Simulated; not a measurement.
# Charge state 0 of V_N-Pt_Ga in GaN (F-43m)

Wanted: the geometry of V_N-Pt_Ga at charge 0 in GaN (F-43m), and the states that it brings. We take a cell of 54 host atoms with 1 site emptied and Pt put on another atom's site.

Method: plane-wave PAW DFT, r2SCAN; relaxation and single points of a defect supercell.

### 1. Set-up

The cell holds 53 atoms: 26 Ga, 26 N and 1 Pt. Cell: a = 9.542 Å, b = 9.542 Å, c = 9.542 Å, α = 60.0°, β = 60.0°, γ = 60.0°. It derives from GaN (space group F-43m). Nearest the centre at fractional (0.375, 0.375, 0.542): Pt28 at 0.97 Å, N24 at 2.45 Å, Ga44 at 2.45 Å, Ga32 at 2.45 Å, Ga27 at 2.45 Å, N12 at 2.45 Å, N29 at 2.45 Å, Ga46 at 3.33 Å.

Structure file:

```xyz
53
Lattice="0.0000 6.7473 6.7473 6.7473 0.0000 6.7473 6.7473 6.7473 0.0000" Properties=species:S:1:pos:R:3 pbc="T T T"
Ga    0.0000    0.0000    0.0000
N     1.1245    1.1245    1.1245
Ga    2.2491    2.2491    0.0000
N     3.3736    3.3736    1.1245
Ga    4.4982    4.4982    0.0000
N     5.6227    5.6227    1.1245
Ga    2.2491    0.0000    2.2491
N     3.3736    1.1245    3.3736
Ga    4.4982    2.2491    2.2491
N     5.6227    3.3736    3.3736
Ga    6.7473    4.4982    2.2491
N     7.8718    5.6227    3.3736
Ga    4.4982    0.0000    4.4982
N     5.6227    1.1245    5.6227
Ga    6.7473    2.2491    4.4982
N     7.8718    3.3736    5.6227
Ga    8.9964    4.4982    4.4982
N    10.1209    5.6227    5.6227
Ga    0.0000    2.2491    2.2491
N     1.1245    3.3736    3.3736
Ga    2.2491    4.4982    2.2491
N     3.3736    5.6227    3.3736
Ga    4.4982    6.7473    2.2491
N     5.6227    7.8718    3.3736
Ga    2.2491    2.2491    4.4982
N     3.3736    3.3736    5.6227
Ga    4.4982    4.4982    4.4982
Pt    6.7473    6.7473    4.4982
N     7.8718    7.8718    5.6227
Ga    4.4982    2.2491    6.7473
N     5.6227    3.3736    7.8718
Ga    6.7473    4.4982    6.7473
N     7.8718    5.6227    7.8718
Ga    8.9964    6.7473    6.7473
N    10.1209    7.8718    7.8718
Ga    0.0000    4.4982    4.4982
N     1.1245    5.6227    5.6227
Ga    2.2491    6.7473    4.4982
N     3.3736    7.8718    5.6227
Ga    4.4982    8.9964    4.4982
N     5.6227   10.1209    5.6227
Ga    2.2491    4.4982    6.7473
N     3.3736    5.6227    7.8718
Ga    4.4982    6.7473    6.7473
N     5.6227    7.8718    7.8718
Ga    6.7473    8.9964    6.7473
N     7.8718   10.1209    7.8718
Ga    4.4982    4.4982    8.9964
N     5.6227    5.6227   10.1209
Ga    6.7473    6.7473    8.9964
N     7.8718    7.8718   10.1209
Ga    8.9964    8.9964    8.9964
N    10.1209   10.1209   10.1209
```

The host's dielectric constants go in as inputs: 6.00 for the electrons alone, 10.56 with the ions, computed on the host (DFPT, PBEsol, on the r2SCAN cell), and a cell off the functional's own equilibrium shifts the ionic part.

The cell's shortest repeat is 9.5 Å.

The total moment is held at 2 μB.

### 2. Relaxing the atoms, r2SCAN

Each atom starts 0.05 Å or so off its site in a random direction: a symmetric start keeps its symmetry, and would miss off-centre moves and Jahn–Teller distortions. Forces are taken on a 2×2×2 shifted mesh. The moment is locked at 2 μB to get this spin state; other moments, where tried, are runs of their own.

q0_M2.relax/input.yaml

```yaml
crystal:
  lattice:
    - [0.0, 6.74729083, 6.74729083]
    - [6.74729083, 0.0, 6.74729083]
    - [6.74729083, 6.74729083, 0.0]
  atoms:
    - { symbol: Ga, position: [0.0, 0.0, 0.0] }
    - { symbol: "N", position: [0.08333333, 0.08333333, 0.08333333] }
    - { symbol: Ga, position: [0.0, 0.0, 0.33333333] }
    - { symbol: "N", position: [0.08333333, 0.08333333, 0.41666667] }
    - { symbol: Ga, position: [0.0, 0.0, 0.66666667] }
    - { symbol: "N", position: [0.08333333, 0.08333333, 0.75] }
    - { symbol: Ga, position: [0.0, 0.33333333, 0.0] }
    - { symbol: "N", position: [0.08333333, 0.41666667, 0.08333333] }
    - { symbol: Ga, position: [0.0, 0.33333333, 0.33333333] }
    - { symbol: "N", position: [0.08333333, 0.41666667, 0.41666667] }
    - { symbol: Ga, position: [0.0, 0.33333333, 0.66666667] }
    - { symbol: "N", position: [0.08333333, 0.41666667, 0.75] }
    - { symbol: Ga, position: [0.0, 0.66666667, 0.0] }
    - { symbol: "N", position: [0.08333333, 0.75, 0.08333333] }
    - { symbol: Ga, position: [0.0, 0.66666667, 0.33333333] }
    - { symbol: "N", position: [0.08333333, 0.75, 0.41666667] }
    - { symbol: Ga, position: [0.0, 0.66666667, 0.66666667] }
    - { symbol: "N", position: [0.08333333, 0.75, 0.75] }
    - { symbol: Ga, position: [0.33333333, 0.0, 0.0] }
    - { symbol: "N", position: [0.41666667, 0.08333333, 0.08333333] }
    - { symbol: Ga, position: [0.33333333, 0.0, 0.33333333] }
    - { symbol: "N", position: [0.41666667, 0.08333333, 0.41666667] }
    - { symbol: Ga, position: [0.33333333, 0.0, 0.66666667] }
    - { symbol: "N", position: [0.41666667, 0.08333333, 0.75] }
    - { symbol: Ga, position: [0.33333333, 0.33333333, 0.0] }
    - { symbol: "N", position: [0.41666667, 0.41666667, 0.08333333] }
    - { symbol: Ga, position: [0.33333333, 0.33333333, 0.33333333] }
    - { symbol: Pt, position: [0.33333333, 0.33333333, 0.66666667] }
    - { symbol: "N", position: [0.41666667, 0.41666667, 0.75] }
    - { symbol: Ga, position: [0.33333333, 0.66666667, 0.0] }
    - { symbol: "N", position: [0.41666667, 0.75, 0.08333333] }
    - { symbol: Ga, position: [0.33333333, 0.66666667, 0.33333333] }
    - { symbol: "N", position: [0.41666667, 0.75, 0.41666667] }
    - { symbol: Ga, position: [0.33333333, 0.66666667, 0.66666667] }
    - { symbol: "N", position: [0.41666667, 0.75, 0.75] }
    - { symbol: Ga, position: [0.66666667, 0.0, 0.0] }
    - { symbol: "N", position: [0.75, 0.08333333, 0.08333333] }
    - { symbol: Ga, position: [0.66666667, 0.0, 0.33333333] }
    - { symbol: "N", position: [0.75, 0.08333333, 0.41666667] }
    - { symbol: Ga, position: [0.66666667, 0.0, 0.66666667] }
    - { symbol: "N", position: [0.75, 0.08333333, 0.75] }
    - { symbol: Ga, position: [0.66666667, 0.33333333, 0.0] }
    - { symbol: "N", position: [0.75, 0.41666667, 0.08333333] }
    - { symbol: Ga, position: [0.66666667, 0.33333333, 0.33333333] }
    - { symbol: "N", position: [0.75, 0.41666667, 0.41666667] }
    - { symbol: Ga, position: [0.66666667, 0.33333333, 0.66666667] }
    - { symbol: "N", position: [0.75, 0.41666667, 0.75] }
    - { symbol: Ga, position: [0.66666667, 0.66666667, 0.0] }
    - { symbol: "N", position: [0.75, 0.75, 0.08333333] }
    - { symbol: Ga, position: [0.66666667, 0.66666667, 0.33333333] }
    - { symbol: "N", position: [0.75, 0.75, 0.41666667] }
    - { symbol: Ga, position: [0.66666667, 0.66666667, 0.66666667] }
    - { symbol: "N", position: [0.75, 0.75, 0.75] }
  host:
    repeats: [3, 3, 3]
    atoms:
      - { symbol: Ga, position: [0.0, 0.0, 0.0] }
      - { symbol: "N", position: [0.25, 0.25, 0.25] }
basis:
  ecutwfc: 500
  xc_grid: 2
hamiltonian:
  xc: r2scan
  pseudopotentials: { kind: paw, paw: { folder: soft_1 } }
kpoints:
  mp_grid: { grid: [2, 2, 2], shift: [0.5, 0.5, 0.5] }
magnetization:
  spin_polarized: true
  initial_magnetization: 2
  spin_locking: { lock_magnetization: hard }
scf:
  occupations: { method: fixed }
  max_iter: 80
output:
  forces: true
  charged_corrections:
    epsilon: 6.0
    static_epsilon: 10.56
    defect_position: [0.375, 0.375, 0.541667]
relax:
  f_tol: 0.02
  max_steps: 80
  random_displacement: { amplitude: 0.05, seed: 9720 }
checkpoint:
  write: "../q0_M2.relax.run"
  compress: false
  write_wavefunctions: true
  write_every: 100000
```

Command:

```sh
dft run input.yaml --threads 4 --pin off --max-ram 15073MiB --backend cpu --events-out ev --progress --plain --runs-dir out
```

Numbers of over 12 decimals in the logs are rounded to 6 here.

Output:

```text
[... repeated set-up lines and file paths are left out, and long positions are rounded to six places ...]
Warning: This run holds its total moment fixed (magnetization.spin_locking.lock_magnetization: hard) and mixes its density by anderson or broyden (scf.mixing.algorithm, typed or taken by auto). [...]
Engine: dft, aarch64-unknown-linux-gnu
Pseudopotentials: kind: paw
Pseudopotential: Ga, paw, valence charge 13, recommended cutoff 500 eV (meta_gga), soft_1/Ga.paw
Pseudopotential: N, paw, valence charge 5, recommended cutoff 500 eV (meta_gga), soft_1/N.paw
Pseudopotential: Pt, paw, valence charge 18, recommended cutoff 500 eV (meta_gga), soft_1/Pt.paw
Functional definition: r2SCAN
  parameter k0 = 0.174
  parameter k1 = 0.065
  parameter a1 = 4.9479
  exchange = r2scan_x(k0 = k0, k1 = k1, a1 = a1)
  correlation = r2scan_c
Crystal: 53 atoms, lattice volume = 614.353 Å³
Basis set: ecut = 500 eV, 15593 PW (Γ), exchange–correlation on 144×144×144 points (8 copies of the dense FFT grid, shifted against one another)
Bands: 297, of which v1, the nominal top of the filled ones, is band 243 counted from 1 (242 counted from 0)
Symmetry: 1 space group operations
k-points: 4 of 8 (time reversal used)
Non-local potential: Ga, projectors of the file, l = 0: 2, l = 1: 2, l = 2: 3, l = 3: 1
Non-local potential: N, projectors of the file, l = 0: 2, l = 1: 2, l = 2: 1
Non-local potential: Pt, projectors of the file, l = 0: 3, l = 1: 2, l = 2: 2, l = 3: 1
PAW form: soft (Blöchl's): semilocal exchange-correlation on the pseudo side does not see the compensation charge
PAW frozen core: Ga, regenerated for the run's functional (the file was generated under x = pbe(κ = 0.804, μ = 0.219515), c = pbe(β = 0.066725))
PAW frozen core: N, regenerated for the run's functional (the file was generated under x = pbe(κ = 0.804, μ = 0.219515), c = pbe(β = 0.066725))
PAW frozen core: Pt, regenerated for the run's functional (the file was generated under x = pbe(κ = 0.804, μ = 0.219515), c = pbe(β = 0.066725))
PAW one-centre angular grid: Ga, 590 points (default); XC on 160 Gauss nodes
PAW one-centre angular grid: N, 302 points (default); XC on 160 Gauss nodes
PAW one-centre angular grid: Pt, 590 points (default); XC on 160 Gauss nodes
Initial density: superposition of atomic densities (chi_scale 0.1, normalization cell, long waves kept (reshape's long-wave potential 0.25 eV rms))
Starting moments: Σ|m| = 2 μB on 53 of 53 sites
Initial wavefunctions: pseudopotential atomic-orbital guess
Functional: x = r2scan, c = r2scan; τ floored in thin density (d = 2e-4 eV/Å³)
SCF iter   1: F=—  HF=-121136.548169 eV  |F-HF|=—  |Δ(HF+E_count)|=         —  Δρ=7.42e-2 (↑6.40e-2 ↓7.42e-2)  dr2=1.78e2  dr2_τ=3.12e0  dr2_m=3.04e-1  M=2.000 μB ∫|m|=2.017 μB  β_m=1.20  ethr=3.10e-3  ⟨swp⟩=4.8  Hψ=6322  notcnv=0  defer=400
preconditioner: auto → Resta (q_TF=auto, 2.624 Å⁻¹)  ε∞=4.4  [insulator: Δε(μ)=0.071 eV  Ē_g=17.655 eV  n_scr=168 (ndim 8)  ℏωp=32.8 eV  f_vac=0.000  ε∞_Penn≈4.4]
spin=Collinear: Resta preconditioning applied to the charge; magnetization (m = ρ↑ − ρ↓) channel mixes plain (no charge-response kernel on spin).
SCF iter   2: F=—  HF=-121118.424475 eV  |F-HF|=—  |Δ(HF+E_count)|=    1.81e1  Δρ=3.82e-2 (↑3.82e-2 ↓3.71e-2)  dr2=2.46e1  dr2_τ=1.60e0  dr2_m=2.59e-1  M=2.000 μB ∫|m|=2.143 μB  β_m=1.20  ethr=3.10e-3  ⟨swp⟩=3.1  Hψ=4653  notcnv=0  defer=412  κ⁻¹=1.0e0(r=1)
SCF iter   3: F=—  HF=-121117.314036 eV  |F-HF|=—  |Δ(HF+E_count)|=    1.11e0  Δρ=2.63e-2 (↑2.62e-2 ↓2.63e-2)  dr2=1.07e1  dr2_τ=4.08e-2  dr2_m=1.81e-2  M=2.000 μB ∫|m|=2.187 μB  β_m=1.20  ethr=3.10e-3  ⟨swp⟩=2.0  Hψ=4562  notcnv=0  defer=414  κ⁻¹=2.7e-2(r=2)
SCF iter   4: F=—  HF=-121116.824333 eV  |F-HF|=—  |Δ(HF+E_count)|=   4.90e-1  Δρ=1.25e-2 (↑1.25e-2 ↓1.21e-2)  dr2=2.09e0  dr2_τ=1.82e-2  dr2_m=1.82e-2  M=2.000 μB ∫|m|=2.224 μB  β_m=1.20  ethr=2.20e-3  ⟨swp⟩=2.0  Hψ=3698  notcnv=0  defer=413  κ⁻¹=5.1e-3(r=3)
SCF iter   5: F=—  HF=-121116.843238 eV  |F-HF|=—  |Δ(HF+E_count)|=   1.89e-2  Δρ=6.02e-3 (↑5.95e-3 ↓6.02e-3)  dr2=5.65e-1  dr2_τ=5.82e-3  dr2_m=1.07e-3  M=2.000 μB ∫|m|=2.150 μB  β_m=1.20  ethr=4.29e-4  ⟨swp⟩=2.0  Hψ=2015  notcnv=0  defer=416  κ⁻¹=1.1e-3(r=4)
SCF iter   6: F=—  HF=-121116.828980 eV  |F-HF|=—  |Δ(HF+E_count)|=   1.43e-2  Δρ=2.03e-3 (↑1.88e-3 ↓2.03e-3)  dr2=6.71e-2  dr2_τ=9.56e-4  dr2_m=1.24e-3  M=2.000 μB ∫|m|=2.118 μB  β_m=1.20  ethr=1.16e-4  ⟨swp⟩=2.4  Hψ=3205  notcnv=0  defer=416  κ⁻¹=2.4e-4(r=5)
SCF iter   7: F=—  HF=-121116.851025 eV  |F-HF|=—  |Δ(HF+E_count)|=   2.20e-2  Δρ=1.53e-3 (↑1.53e-3 ↓1.41e-3)  dr2=2.42e-2  dr2_τ=1.60e-4  dr2_m=1.55e-4  M=2.000 μB ∫|m|=2.126 μB  β_m=1.20  ethr=1.38e-5  ⟨swp⟩=2.4  Hψ=3276  notcnv=0  defer=416  κ⁻¹=3.2e-5(r=6)
SCF iter   8: F=—  HF=-121116.864401 eV  |F-HF|=—  |Δ(HF+E_count)|=   1.34e-2  Δρ=8.41e-4 (↑7.24e-4 ↓8.41e-4)  dr2=6.87e-3  dr2_τ=4.65e-5  dr2_m=1.20e-4  M=2.000 μB ∫|m|=2.134 μB  β_m=1.20  ethr=4.99e-6  ⟨swp⟩=2.1  Hψ=3940  notcnv=0  defer=416  κ⁻¹=1.3e-5(r=7)
SCF iter   9: F=—  HF=-121116.867042 eV  |F-HF|=—  |Δ(HF+E_count)|=   2.64e-3  Δρ=2.15e-4 (↑2.15e-4 ↓1.43e-4)  dr2=6.62e-4  dr2_τ=8.50e-6  dr2_m=3.17e-5  M=2.000 μB ∫|m|=2.132 μB  β_m=1.20  ethr=1.41e-6  ⟨swp⟩=2.4  Hψ=4211  notcnv=0  defer=416  κ⁻¹=2.6e-6(r=8)
[...]
relax step   3: F+E_penalty+E_count = -121119.09903823 eV  Δ(F+E_penalty+E_count) = -7.387e-1 eV  max|allowed force component| = 1.170e0 eV/Å  Δτ_max = 0.1969 Å  (8 SCF iters, dr2 threshold 1.00e-4 eV, accepted)
relax step   4: F+E_penalty+E_count = -121119.43678315 eV  Δ(F+E_penalty+E_count) = -3.377e-1 eV  max|allowed force component| = 6.348e-1 eV/Å  Δτ_max = 0.1906 Å  (8 SCF iters, dr2 threshold 1.00e-4 eV, accepted)
relax step   5: F+E_penalty+E_count = -121119.59577986 eV  Δ(F+E_penalty+E_count) = -1.590e-1 eV  max|allowed force component| = 1.484e-1 eV/Å  Δτ_max = 0.1649 Å  (7 SCF iters, dr2 threshold 1.00e-4 eV, accepted)
relax step   6: F+E_penalty+E_count = -121119.60101226 eV  Δ(F+E_penalty+E_count) = -5.232e-3 eV  max|allowed force component| = 4.155e-2 eV/Å  Δτ_max = 0.0322 Å  (9 SCF iters, dr2 threshold 1.38e-6 eV, accepted)
[...]
relax step   7: F+E_penalty+E_count = -121119.60157528 eV  Δ(F+E_penalty+E_count) = -5.630e-4 eV  max|allowed force component| = 1.595e-2 eV/Å  Δτ_max = 0.0085 Å  (10 SCF iters, accepted)
NSCF: frozen V_eff on 4 k-points
the band table was solved once a step of the walk had ended and its energy, with any forces and stress, was formed, with the checks that follow a solve (9128 applications of the Hamiltonian). They found nothing against the state; [...]
iter 1 solved again at ethr=2.02e-12 eV; its pass at ethr=3.10e-3 eV (dr2=9.80e-9 eV) is discarded
SCF iter   1: F=—  HF=-121119.601575 eV  |F-HF|=—  |Δ(HF+E_count)|=         —  Δρ=7.58e-7 (↑7.19e-7 ↓7.58e-7)  dr2=9.78e-9  dr2_τ=1.11e-10  dr2_m=3.09e-10  M=2.000 μB ∫|m|=2.233 μB  β_m=1.20  ethr=2.02e-12  ⟨swp⟩=2.0  Hψ=7966  notcnv=0
SCF iter   2: F=-121119.601575 eV  HF=-121119.601575 eV  |F-HF|=7.77e-9  |Δ(HF+E_count)|=   7.79e-9  Δρ=5.04e-7 (↑5.04e-7 ↓5.00e-7)  dr2=4.81e-9  dr2_τ=3.89e-11  dr2_m=3.93e-11  M=2.000 μB ∫|m|=2.233 μB  ethr=2.01e-12  ⟨swp⟩=2.8  Hψ=4358  notcnv=0
SCF 8 converged in 2 iterations: F = -121119.601575 eV  dr2 = 4.81e-9
NSCF: frozen V_eff on 4 k-points
the band table was solved once a step of the walk had ended and its energy, with any forces and stress, was formed, with the checks that follow a solve (7081 applications of the Hamiltonian). They found nothing against the state; [...]
SCF converged after 2 iterations
Stability not checked: this state was not tested for a lower state beside it, because the mixer in use, unlike msr1, does not test its closes by its own steps (another_mixer; see scf.mixing.algorithm and scf.lower_state_search)
Magnetization: 2.0000 μB (244.0000 up, 242.0000 down)
Absolute magnetization: 2.2356 μB (∫|ρ↑−ρ↓|, with the PAW one-centre terms)
Spin contamination: 0.0138 ħ² per cell (⟨S²⟩ above its minimum at these occupations)
Per-site moments (μB) at R_I (Å): [(5.014129883100564e-5, 0.803122), (0.00115724, 0.800499), (0.00165048, 0.800499), [... 50 left out ...]
Free energy (F): -121119.601575 eV
Harris-Foulkes:  -121119.601575 eV  (|F-HF|=7.77e-9)
Internal energy: -121119.601575 eV  (E = F + TS)
E sigma→0 (E₀):  -121119.601575 eV
Fermi energy:    9.927128 (↑ 9.830007, ↓ 9.927128) eV
--- Per-component energies (eV) ---
  E_band       = -706.719494
  E_kinetic    = 6839.456596
  E_local      = -38764.324154  (includes V_loc(G=0)·N_el)
  E_nonlocal   = -1176.187484
  E_hartree    = 24093.128289
  E_xc         = -3228.655142
  E_vxc        = -3935.584418  (∫ρ·V_xc dr)
  E_paw        = -65179.913434  (= ΣΔE_a)
  E_vpaw       = -12074.935383  (= ΣTr[D̂ρ^β])
  E_aug_tail   = 0.001188  (compensation charges beyond the density's cutoff)
  E_vtau       = 218.596606  (kinetic-family band-sum trace: ∫τ·v_τ [+ j·A + Jᵃ·Aᵃ] dr)
  E_ewald      = -43685.127434
  E_core_change = -17.980001  (= ΣΔE_core)
  E_smearing   = -0.000000  (= −TS)
  E_closure    = -0.000000  (closes the sum)
  Σ components = -121119.601575   (vs F -121119.601575, Δ=0.00e0)
--- Forces (eV/Å), atoms counted from 1 ---
  atom   1  Ga    -0.00218447    -0.00267020     0.00033334
  atom   2  N      0.00283814     0.00325898     0.00160449
  [... 7 atoms left out ...]
  atom  10  N     -0.00723074    -0.00192508     0.00212232
  atom  11  Ga     0.00754529     0.00651005    -0.00048512
  atom  12  N     -0.01099458     0.00532180     0.00765455
  [... 9 atoms left out ...]
  atom  22  N     -0.00238711    -0.00748913     0.00131012
  [... 1 atom left out ...]
  atom  24  N      0.00242728    -0.01104737     0.00843666
  [... 2 atoms left out ...]
  atom  27  Ga     0.00176034     0.00388044    -0.01104389
  atom  28  Pt    -0.00597166    -0.00692173    -0.01596229
  atom  29  N      0.01054668     0.01007112     0.01402408
  [... 2 atoms left out ...]
  atom  32  Ga     0.00336701     0.00626205    -0.00364826
  [... 11 atoms left out ...]
  atom  44  Ga     0.00896391     0.00297774    -0.00390509
  [... 9 atoms left out ...]
  max |Σ_I F_I| component: 2.42e-3 eV/Å
--- Band table (eV; the first three rows and the last of 8) ---
  k-point 0 ↑: bands = ["-90.0236", "-43.6273", "-43.5939", "-43.5594", [... 289 left out ...] "18.9023", "19.0828", "19.4016", "19.6890"]
  k-point 1 ↑: bands = ["-90.0236", "-43.6273", "-43.5939", "-43.5594", [... 289 left out ...] "18.6572", "18.7863", "19.2266", "19.3136"]
  [... further k-points left out ...]
--- Relaxed structure (7 steps of the walk, 7 accepted, 0 SCFs on fresh bases) ---
  F+E_penalty+E_count = -121119.60157528 eV   max|allowed force component| = 1.595e-2 eV/Å
  atoms:
    - { symbol: Ga, position: [-0.000427, 0.000378, 0.000437] }
    - { symbol: N, position: [0.083275, 0.084077, 0.082992] }
    [... 7 atoms left out ...]
    - { symbol: N, position: [0.080511, 0.417745, 0.417653] }
    - { symbol: Ga, position: [-0.000202, 0.333065, 0.668207] }
    - { symbol: N, position: [0.080194, 0.419418, 0.749147] }
    [... 9 atoms left out ...]
    - { symbol: N, position: [0.416927, 0.081353, 0.417663] }
    [... 1 atom left out ...]
    - { symbol: N, position: [0.418595, 0.080988, 0.749209] }
    [... 2 atoms left out ...]
    - { symbol: Ga, position: [0.330191, 0.331047, 0.341890] }
    - { symbol: Pt, position: [0.361753, 0.362497, 0.581553] }
    - { symbol: N, position: [0.418254, 0.419066, 0.747902] }
    [... 2 atoms left out ...]
    - { symbol: Ga, position: [0.329745, 0.663904, 0.343346] }
    [... 11 atoms left out ...]
    - { symbol: Ga, position: [0.663170, 0.330525, 0.343287] }
    [... 9 atoms left out ...]
```

The job ended after 16 min (4 threads of Arm Neoverse V2, shared host; peak memory 6.1 GiB).

The steps of the relaxation:

```tsv
step	energy less that of the first step (eV)	largest force component (eV/Å)
1	0.0000	3.1261
2	-1.4928	1.6049
3	-2.2316	1.1696
4	-2.5693	0.6348
5	-2.7283	0.1484
6	-2.7335	0.0415
7	-2.7341	0.0160
```

The atoms that moved most (Å, from the sites as typed, ahead of the random displacement, the mean shift of all atoms taken out):

```tsv
atom	dx	dy	dz	length
Pt28	-0.383	-0.382	0.386	0.664
Ga32	0.044	0.044	-0.045	0.077
Ga44	0.043	0.044	-0.045	0.076
Ga27	0.037	0.037	-0.039	0.065
N31	0.030	0.034	-0.035	0.057
N43	0.033	0.030	-0.035	0.056
N26	0.027	0.027	-0.029	0.048
Ga48	0.019	0.019	-0.022	0.035
```

The largest force component ends at 0.0160 eV/Å, within the tolerance of 0.02 eV/Å. The energy fell by 2.73 eV, counted from the randomly displaced start.

The atoms nearest to the centre after the run:

```tsv
atom	distance (Å)
Pt28	0.311
Ga44	2.399
Ga32	2.404
Ga27	2.406
N29	2.456
N24	2.463
N12	2.468
Ga23	3.322
Ga11	3.326
Ga40	3.326
Ga46	3.329
Ga34	3.333
Ga17	3.334
N22	3.337
N10	3.341
N39	3.343
```

(Continued in part 2 of 2.)

[Logs are printed without paths, hosts, clocks, repeated set-up lines and the standing remarks that a program may print on its own settings, such as how far it seeks lower states.]

[Hosts, paths, dates, database ids (printed as entryN), source tags and the programs' standing remarks are cut or masked in the printed files.]

[A defect's name tells the site on which it was built; relaxed atoms can leave that site.]

[For some hosts the program warned that the k-mesh of the response run may be too coarse for force constants and the static dielectric constant; such warnings are not shown here.]
